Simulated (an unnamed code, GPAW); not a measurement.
## Accuracy in the optics of CdCl2 (model structure)

Aim: to see which settings the spectrum of CdCl2 (model structure) depends on. The structure is a model built here, which may or may not match a known phase. The cell is first relaxed with the unnamed code.

Program: GPAW 26.7.0. Level of theory: DFT, PBE, plane-wave PAW (GPAW data sets), scalar-relativistic, RPA, optical limit. Results are calculated unless marked as measured.

## 1. The structure

The cell holds 3 atoms: 1 Cd and 2 Cl. Its edges and angles: a = 3.617 Å, b = 3.617 Å, c = 29.498 Å, α = 90.0°, β = 90.0°, γ = 60.0°. All Br replaced by Cl in a single layer of CdBr2. Vacuum lies along c. The height across the vacuum is the one that the program set for its solve, not the one typed.

## 2. Relaxation

Spectra hang on bond lengths, so the cell is first brought to its minimum.

This step: DFT, PBE, plane-wave PAW, default files, scalar-relativistic, relaxation (unnamed code).

Contents of input.yaml:

```yaml
crystal:
  lattice:
    - [3.6167187466, -2.9e-09, 0.0]
    - [1.8083593758, 3.1321703115, 0.0]
    - [0.0, 0.0, 19.11166667]
  atoms:
    - { symbol: Cd, position: [0.6666666667, 0.6666666667, 0.5] }
    - { symbol: Cl, position: [0.0, 0.0, 0.57453876] }
    - { symbol: Cl, position: [0.3333333333, 0.3333333333, 0.42546124] }
  periodic: [true, true, false]
kpoints:
  mp_grid: { grid: [7, 7, 1] }
scf:
  occupations: { method: fermi_dirac, width: 0.05 }
hamiltonian:
  xc: pbe
output:
  forces: true
  stress: true
relax:
  f_tol: 0.02
  max_steps: 50
  cell: {}
```

Command:

```console
$ dft run input.yaml --threads 1 --pin off --max-ram 4096MiB --backend cpu --events-out ev --progress --plain --runs-dir out
```

Numbers of over 12 decimals in the logs are rounded to 6 here.

The log of the run:

```text
[...]
F+E_penalty+E_count = -10416.76315820 eV   max|allowed force component| = 6.826e-4 eV/Å   (the final SCF, on the basis selected at the relaxed cell)
  cell:  # Å, volume = 389.4102 Å³
    - [3.904274, -3.1234200953590548e-9, 0]
    - [1.952137, 3.381201, 0]
    - [0, 0, 29.498240]
  atoms:
    - { symbol: Cd, position: [0.666667, 0.666667, 0.323946] }
    - { symbol: Cl, position: [0.0, 2.498858715107293e-19, 0.372653] }
    - { symbol: Cl, position: [0.333333, 0.333333, 0.275239] }
[key lines of the parts left out:]
SCF converged after 6 iterations
Free energy (F): -10416.763158 eV
Fermi energy:    -6.025304 eV
P = ½ c Tr σ = 0.0078 N/m
```

It took 29 s on 1 thread of Arm Neoverse V1, shared host; peak memory 0.49 GiB.

With the open boundary the program solves in a cell lengthened to 29.5 Å along the normal; volumes below are of that cell.

Relaxation path:

| step | energy less that of the first step (eV) | largest force component (eV/Å) | volume (Å³) |
| --- | --- | --- | --- |
| 1 | 0.0000 | 1.2363 | 334.16 |
| 2 | -0.3268 | 0.1726 | 359.16 |
| 3 | -0.3768 | 0.0514 | 377.89 |
| 4 | -0.3841 | 0.0001 | 388.40 |
| 5* | -0.3859 | 0.0003 | 388.40 |
| 6 | -0.3859 | 0.0007 | 389.41 |
| 7* | -0.3860 | 0.0007 | 389.41 |

Relaxation steps marked * repeat the geometry before them on a plane-wave basis chosen anew for their cell, so energy and pressure can jump there.

The run keeps the 12 symmetry operations that it works with, so distortions that break them were not tested.

| cell as run | before | after | change |
| --- | --- | --- | --- |
| a (Å) | 3.617 | 3.904 | +8.0 % |
| b (Å) | 3.617 | 3.904 | +8.0 % |

The atoms that moved most (Å, along periodic axes as changes of fractional coordinates times the final cell, across vacuum about the mean position):

| atom | dx | dy | dz | length |
| --- | --- | --- | --- | --- |
| Cl2 | 0.000 | 0.000 | 0.012 | 0.012 |
| Cl3 | 0.000 | 0.000 | -0.012 | 0.012 |

The relaxed structure:

```xyz
3
Lattice="3.9043 0.0000 0.0000 1.9521 3.3812 0.0000 0.0000 0.0000 29.4982" Properties=species:S:1:pos:R:3
Cd    3.9043    2.2541    9.5558
Cl    0.0000    0.0000   10.9926
Cl    1.9521    1.1271    8.1191
```

The relaxation ends with a largest force component of 6.8e-4 eV/Å.

## 3. Ground state

First the ground state: is it a metal or has it a gap?

This step: DFT, PBE, plane-wave PAW (GPAW data sets), scalar-relativistic, ground state (GPAW 26.7.0).

The cell differs from the one that the last finished run ended in (c 29.498 → 19.112 Å).

Contents of gs.py:

```python
from ase import Atoms
from ase.dft.bandgap import bandgap
from gpaw import GPAW, PW, FermiDirac

atoms = Atoms(['Cd', 'Cl', 'Cl'],
              cell=[[3.904274087895, -0.000000003138, 0.000000000000],
                    [1.952137046665, 3.381200541886, 0.000000000000],
                    [0.000000000000, 0.000000000000, 19.111666670000]],
              scaled_positions=[[0.666666666667, 0.666666666667, 0.500000000000],
                                [1.000000000000, 0.000000000000, 0.575177668900],
                                [0.333333333333, 0.333333333333, 0.424822331100]],
              pbc=[True, True, False])
atoms.calc = GPAW(mode=PW(400), xc='PBE', kpts={'size': (7, 7, 1), 'gamma': True},
                  occupations=FermiDirac(0.05), maxiter=150, txt='gs.txt')
print('energy (eV)', atoms.get_potential_energy())
print('Fermi level (eV)', atoms.calc.get_fermi_level())
print('valence electrons', atoms.calc.get_number_of_electrons())
print('gap (eV)', bandgap(atoms.calc, output=None)[0])
print('direct gap (eV)', bandgap(atoms.calc, direct=True, output=None)[0])
atoms.calc.write('gs.gpw')
```

Command:

```console
$ OMP_NUM_THREADS=1 python gs.py
```

The log of the run:

```text
__  _  _
 | _ |_)|_||  |
 |__||  | ||/\| - 26.7.0

Versions:
  Python: 3.12.14
  ASE:    3.29.0
  Numpy:  2.5.5
  Scipy:  1.18.1
  Libxc:  7.0.0

Input parameters:
  mode=PW(ecut=400.0),
  kpts=MonkhorstPack(size=(7, 7, 1), gamma=True),
  maxiter=150,
  occupations=Occupations(name='fermi-dirac', width=0.05, fixmagmom=False),
  xc=XC(name='PBE')

Diagonalizing LCAO Hamiltonian
Converting LCAO to pw mode

[...]
|          6 |       -11.189 |     2.000 |
[...]
|         15 |         2.495 |     0.000 |
|         16 |         2.947 |     0.000 |

Gap: 3.885 eV
Transition (v -> c):
  (s=0, k=0, n=12, [0.00, 0.00, 0.00]) -> (s=0, k=0, n=13, [0.00, 0.00, 0.00])
No difference between direct/indirect transitions
vacuum-level: 2.740  # V

--- standard output ---
energy (eV) -7.689486
Fermi level (eV) -3.044522
valence electrons 26.0
gap (eV) 3.885024
direct gap (eV) 3.885024
[key lines of the parts left out:]
Converged in 9 steps
Free energy:      -7.689486
dipole moment: (-20.836242, -12.029810, -0.000017)  # |e|*Ang
```

This step gave:

| Item | Value |
| --- | --- |
| energy | -7.689 eV |
| Fermi energy | -3.045 eV |
| gap on the k-mesh | 3.885 eV |
| direct gap on the mesh | 3.885 eV |
| electrons | 26 |

There is a gap, 3.89 eV on this mesh (points off the mesh can give less), so no carriers' term is needed.

## 4. Bands for the response

The response needs many more empty bands than the density does.

This step: DFT, PBE, plane-wave PAW (GPAW data sets), scalar-relativistic, bands at fixed density (GPAW 26.7.0).

Contents of nscf.py:

```python
from ase.dft.bandgap import bandgap
from gpaw import GPAW, FermiDirac

calc = GPAW('gs.gpw').fixed_density(kpts={'size': (24, 24, 1), 'gamma': True}, nbands=59, convergence={'bands': 53},
                                    occupations=FermiDirac(0.001), txt='nscf.txt')
print('gap (eV)', bandgap(calc, output=None)[0])
print('direct gap (eV)', bandgap(calc, direct=True, output=None)[0])
print('top band over the Fermi level (eV)', min(calc.get_eigenvalues(kpt=k)[52] for k in range(len(calc.get_ibz_k_points()))) - calc.get_fermi_level())
calc.write('full.gpw', mode='all')
```

Command:

```console
$ OMP_NUM_THREADS=1 python nscf.py
```

The log of the run:

```text
Diagonalizing LCAO Hamiltonian
Converting LCAO to pw mode
convergence criteria:
- Maximum integral of absolute [eigenst]ate change: 4e-08 eV^2 / valence electron
maximum number of iterations: 150

SCF iterations
|iter     |      energy | eigst |  dens |
|iter:   1||             | +3.48 |       |
|iter:   2||             | +2.13 |       |
|iter:   3||             | +1.21 |       |
[...]
|iter:  13||             | -6.56 |       |
|iter:  14||             | -7.08 |       |
|iter:  15||             | -7.52c|       |
SCF steps: 15
  __  _  _
 | _ |_)|_||  |
 |__||  | ||/\| - 26.7.0

Versions:
  Python: 3.12.14
  ASE:    3.29.0
  Numpy:  2.5.5
  Scipy:  1.18.1
  Libxc:  7.0.0

Input parameters:
  mode=PW(ecut=400.0),
  convergence={'bands': 53},
  gpts=array([20, 20, 90]),
  kpts=MonkhorstPack(size=(24, 24, 1), gamma=True),
  maxiter=150,
  nbands=59,
  occupations=Occupations(name='fermi-dirac', width=0.001, fixmagmom=False),
  parallel={},
  xc=XC(name='PBE')

--- standard output ---
gap (eV) 3.885024
direct gap (eV) 3.885024
top band over the Fermi level (eV) 18.356952
```

## 5. Dielectric function, RPA

Transitions between filled and empty bands, summed over the zone, give the optical response, so mesh, band count and broadening shape it.

The induced potential is part of this response.

This step: DFT, PBE, plane-wave PAW (GPAW data sets), scalar-relativistic, RPA, optical limit (GPAW 26.7.0).

Contents of df.py:

```python
from gpaw.response.df import DielectricFunction

df = DielectricFunction('full.gpw', frequencies={'type': 'nonlinear', 'domega0': 0.03, 'omega2': 8},
                        ecut=80,
                        eta=0.1,
                        nbands=53,
                        truncation='2D',
                        txt='df.txt')
for direction in ['x', 'z']:
    df.get_polarizability(xc='RPA', direction=direction, filename=f'df_{direction}.csv')
```

Command:

```console
$ OMP_NUM_THREADS=1 python df.py
```

The log of the run:

```text
Using integrator: PointIntegrator
NonLinearFrequencyDescriptor(from 0.000 to 35.512 eV, 418 points)
Nonperiodic BCs:  [False False  True]
Using integrator: PointIntegrator
NonLinearFrequencyDescriptor(from 0.000 to 35.512 eV, 418 points)
Nonperiodic BCs:  [False False  True]

Calculating chi0 body with:
    Ground state adapter containing:
    Number of spins: 1
    Number of kpoints: 576
    Number of irreducible kpoints: 61
    Number of completely occupied states: 13
    Number of partially occupied states: 13

    Linear response parametrization:
    q_c: [0.0, 0.0, 0.0]
[...]
Calculating chi0 optical extensions with:
    Ground state adapter containing:
    Number of spins: 1
    Number of kpoints: 576
    Number of irreducible kpoints: 61
    Number of completely occupied states: 13
    Number of partially occupied states: 13

    Linear response parametrization:
    Number of frequency points: 418
    Planewave cutoff: 80.0
    Number of bands: 53
    Number of planewaves: 393
    Broadening (eta): 0.1
Integrating chi0 head and wings.

Symmetries of q_c:
    Direct symmetries (Uq -> q): 6
    Indirect symmetries (TUq -> q): 6
In total 12 allowed symmetries.

61 groups of equivalent kpoints. 89.409722% reduction.

Integral kind: spectral function wings
```

This step gave:

| Quantity | Value |
| --- | --- |
| static polarisability along x | 1.084 Å |
| strongest absorbance peak | 7.255 eV |
| peak absorbance | 15.87 % |

The absorbance of the free sheet, E ∥ x has structure finer than the step of the table below, so its rows give means over 0.5 eV, whole bins alone (the curve runs from 0 to 18.3 eV). Peaks (eV: height): 7.27: 15.8, 9.89: 8.35, 13.08: 6.78.

Values under the direct gap are tails of Lorentzian lines. Table of absorbance of the free sheet, E ∥ x by photon energy; means over each step:

| photon energy (eV) | absorbance of the free sheet, E ∥ x (%) |
| --- | --- |
| 0.5 | 6.9e-4 |
| 1.0 | 0.00271 |
| 1.5 | 0.00647 |
| 2.0 | 0.0128 |
| 2.5 | 0.0233 |
| 3.0 | 0.0423 |
| 3.5 | 0.0852 |
| 4.0 | 0.297 |
| 4.5 | 1.78 |
| 5.0 | 2.86 |
| 5.5 | 2.94 |
| 6.0 | 5.81 |
| 6.5 | 7.28 |
| 7.0 | 9.51 |
| 7.5 | 10.6 |
| 8.0 | 5.40 |
| 8.5 | 4.65 |
| 9.0 | 5.26 |
| 9.5 | 6.22 |
| 10.0 | 7.61 |
| 10.5 | 6.63 |
| 11.0 | 7.06 |
| 11.5 | 6.96 |
| 12.0 | 5.55 |
| 12.5 | 4.87 |
| 13.0 | 6.36 |
| 13.5 | 5.35 |
| 14.0 | 4.58 |
| 14.5 | 4.50 |
| 15.0 | 4.56 |
| 15.5 | 4.88 |
| 16.0 | 5.92 |
| 16.5 | 4.08 |
| 17.0 | 3.40 |
| 17.5 | 3.00 |
| 18.0 | 2.84 |

## 6. Local-field cutoff, 20 eV

Local fields come from the short-wavelength part of the response; the cutoff sets how many plane waves describe it.

Contents of df.py:

```python
from gpaw.response.df import DielectricFunction

df = DielectricFunction('full.gpw', frequencies={'type': 'nonlinear', 'domega0': 0.03, 'omega2': 8},
                        ecut=20,
                        eta=0.1,
                        nbands=53,
                        truncation='2D',
                        txt='df.txt')
for direction in ['z']:
    df.get_polarizability(xc='RPA', direction=direction, filename=f'df_{direction}.csv')
```

Command:

```console
$ OMP_NUM_THREADS=1 python df.py
```

The log of the run:

```text
Using integrator: PointIntegrator
NonLinearFrequencyDescriptor(from 0.000 to 35.512 eV, 418 points)
Nonperiodic BCs:  [False False  True]
Using integrator: PointIntegrator
NonLinearFrequencyDescriptor(from 0.000 to 35.512 eV, 418 points)
Nonperiodic BCs:  [False False  True]

Calculating chi0 body with:
    Ground state adapter containing:
    Number of spins: 1
    Number of kpoints: 576
    Number of irreducible kpoints: 61
    Number of completely occupied states: 13
    Number of partially occupied states: 13

    Linear response parametrization:
    q_c: [0.0, 0.0, 0.0]
[...]
Calculating chi0 optical extensions with:
    Ground state adapter containing:
    Number of spins: 1
    Number of kpoints: 576
    Number of irreducible kpoints: 61
    Number of completely occupied states: 13
    Number of partially occupied states: 13

    Linear response parametrization:
    Number of frequency points: 418
    Planewave cutoff: 20.0
    Number of bands: 53
    Number of planewaves: 67
    Broadening (eta): 0.1
Integrating chi0 head and wings.

Symmetries of q_c:
    Direct symmetries (Uq -> q): 6
    Indirect symmetries (TUq -> q): 6
In total 12 allowed symmetries.

61 groups of equivalent kpoints. 89.409722% reduction.

Integral kind: spectral function wings
```

The local-field cutoff is low, so local fields may not be converged.

The Im polarisability per area has structure finer than the step of the table below, so its rows give means over 0.5 eV, whole bins alone (the curve runs from 0 to 18.3 eV). Peaks (eV: height): base run 12.26: 0.231, 14.31: 0.430, 18.05: 0.624; local-field cutoff, 20 eV 12.26: 0.225, 14.31: 0.415, 17.94: 0.625.

The runs together. The Im polarisability per area by photon energy; means over each step:

| photon energy (eV) | base run (Å) | local-field cutoff, 20 eV (Å) |
| --- | --- | --- |
| 0.5 | 1.4e-4 | 1.3e-4 |
| 1.0 | 2.8e-4 | 2.7e-4 |
| 1.5 | 4.3e-4 | 4.1e-4 |
| 2.0 | 6.0e-4 | 5.8e-4 |
| 2.5 | 8.0e-4 | 7.8e-4 |
| 3.0 | 0.00107 | 0.00103 |
| 3.5 | 0.00150 | 0.00144 |
| 4.0 | 0.00258 | 0.00252 |
| 4.5 | 0.0118 | 0.0121 |
| 5.0 | 0.0257 | 0.0262 |
| 5.5 | 0.0324 | 0.0230 |
| 6.0 | 0.0262 | 0.0236 |
| 6.5 | 0.0300 | 0.0287 |
| 7.0 | 0.0177 | 0.0181 |
| 7.5 | 0.0490 | 0.0525 |
| 8.0 | 0.0944 | 0.0923 |
| 8.5 | 0.127 | 0.107 |
| 9.0 | 0.125 | 0.102 |
| 9.5 | 0.132 | 0.108 |
| 10.0 | 0.109 | 0.0912 |
| 10.5 | 0.124 | 0.105 |
| 11.0 | 0.145 | 0.127 |
| 11.5 | 0.173 | 0.154 |
| 12.0 | 0.189 | 0.181 |
| 12.5 | 0.155 | 0.148 |
| 13.0 | 0.183 | 0.195 |
| 13.5 | 0.317 | 0.326 |
| 14.0 | 0.370 | 0.359 |
| 14.5 | 0.398 | 0.384 |
| 15.0 | 0.325 | 0.306 |
| 15.5 | 0.274 | 0.256 |
| 16.0 | 0.283 | 0.269 |
| 16.5 | 0.316 | 0.308 |
| 17.0 | 0.401 | 0.390 |
| 17.5 | 0.522 | 0.525 |
| 18.0 | 0.597 | 0.600 |

## 7. Broadening, 0.5 eV

Only the lines' width or shape changes, not the transitions.

Contents of df.py:

```python
from gpaw.response.df import DielectricFunction

df = DielectricFunction('full.gpw', frequencies={'type': 'nonlinear', 'domega0': 0.03, 'omega2': 8},
                        ecut=80,
                        eta=0.5,
                        nbands=53,
                        truncation='2D',
                        txt='df.txt')
for direction in ['x']:
    df.get_polarizability(xc='RPA', direction=direction, filename=f'df_{direction}.csv')
```

Command:

```console
$ OMP_NUM_THREADS=1 python df.py
```

The log of the run:

```text
Using integrator: PointIntegrator
NonLinearFrequencyDescriptor(from 0.000 to 35.512 eV, 418 points)
Nonperiodic BCs:  [False False  True]
Using integrator: PointIntegrator
NonLinearFrequencyDescriptor(from 0.000 to 35.512 eV, 418 points)
Nonperiodic BCs:  [False False  True]

Calculating chi0 body with:
    Ground state adapter containing:
    Number of spins: 1
    Number of kpoints: 576
    Number of irreducible kpoints: 61
    Number of completely occupied states: 13
    Number of partially occupied states: 13

    Linear response parametrization:
    q_c: [0.0, 0.0, 0.0]
[...]
Calculating chi0 optical extensions with:
    Ground state adapter containing:
    Number of spins: 1
    Number of kpoints: 576
    Number of irreducible kpoints: 61
    Number of completely occupied states: 13
    Number of partially occupied states: 13

    Linear response parametrization:
    Number of frequency points: 418
    Planewave cutoff: 80.0
    Number of bands: 53
    Number of planewaves: 393
    Broadening (eta): 0.5
Integrating chi0 head and wings.

Symmetries of q_c:
    Direct symmetries (Uq -> q): 6
    Indirect symmetries (TUq -> q): 6
In total 12 allowed symmetries.

61 groups of equivalent kpoints. 89.409722% reduction.

Integral kind: spectral function wings
```

Read-outs, printed or worked out from the files:

* static polarisability along x: 1.079 Å
* strongest absorbance peak: 7.288 eV
* peak absorbance: 8.515 %

(Continued in part 2 of 2.)

[Machine, clock and banner lines and Python warnings are left out of the logs.]

[Logs are printed without paths, hosts, clocks, repeated set-up lines and the standing remarks that a program may print on its own settings, such as how far it seeks lower states.]

[Hosts, paths, dates, database ids (printed as entryN), source tags and the programs' standing remarks are cut or masked in the printed files.]
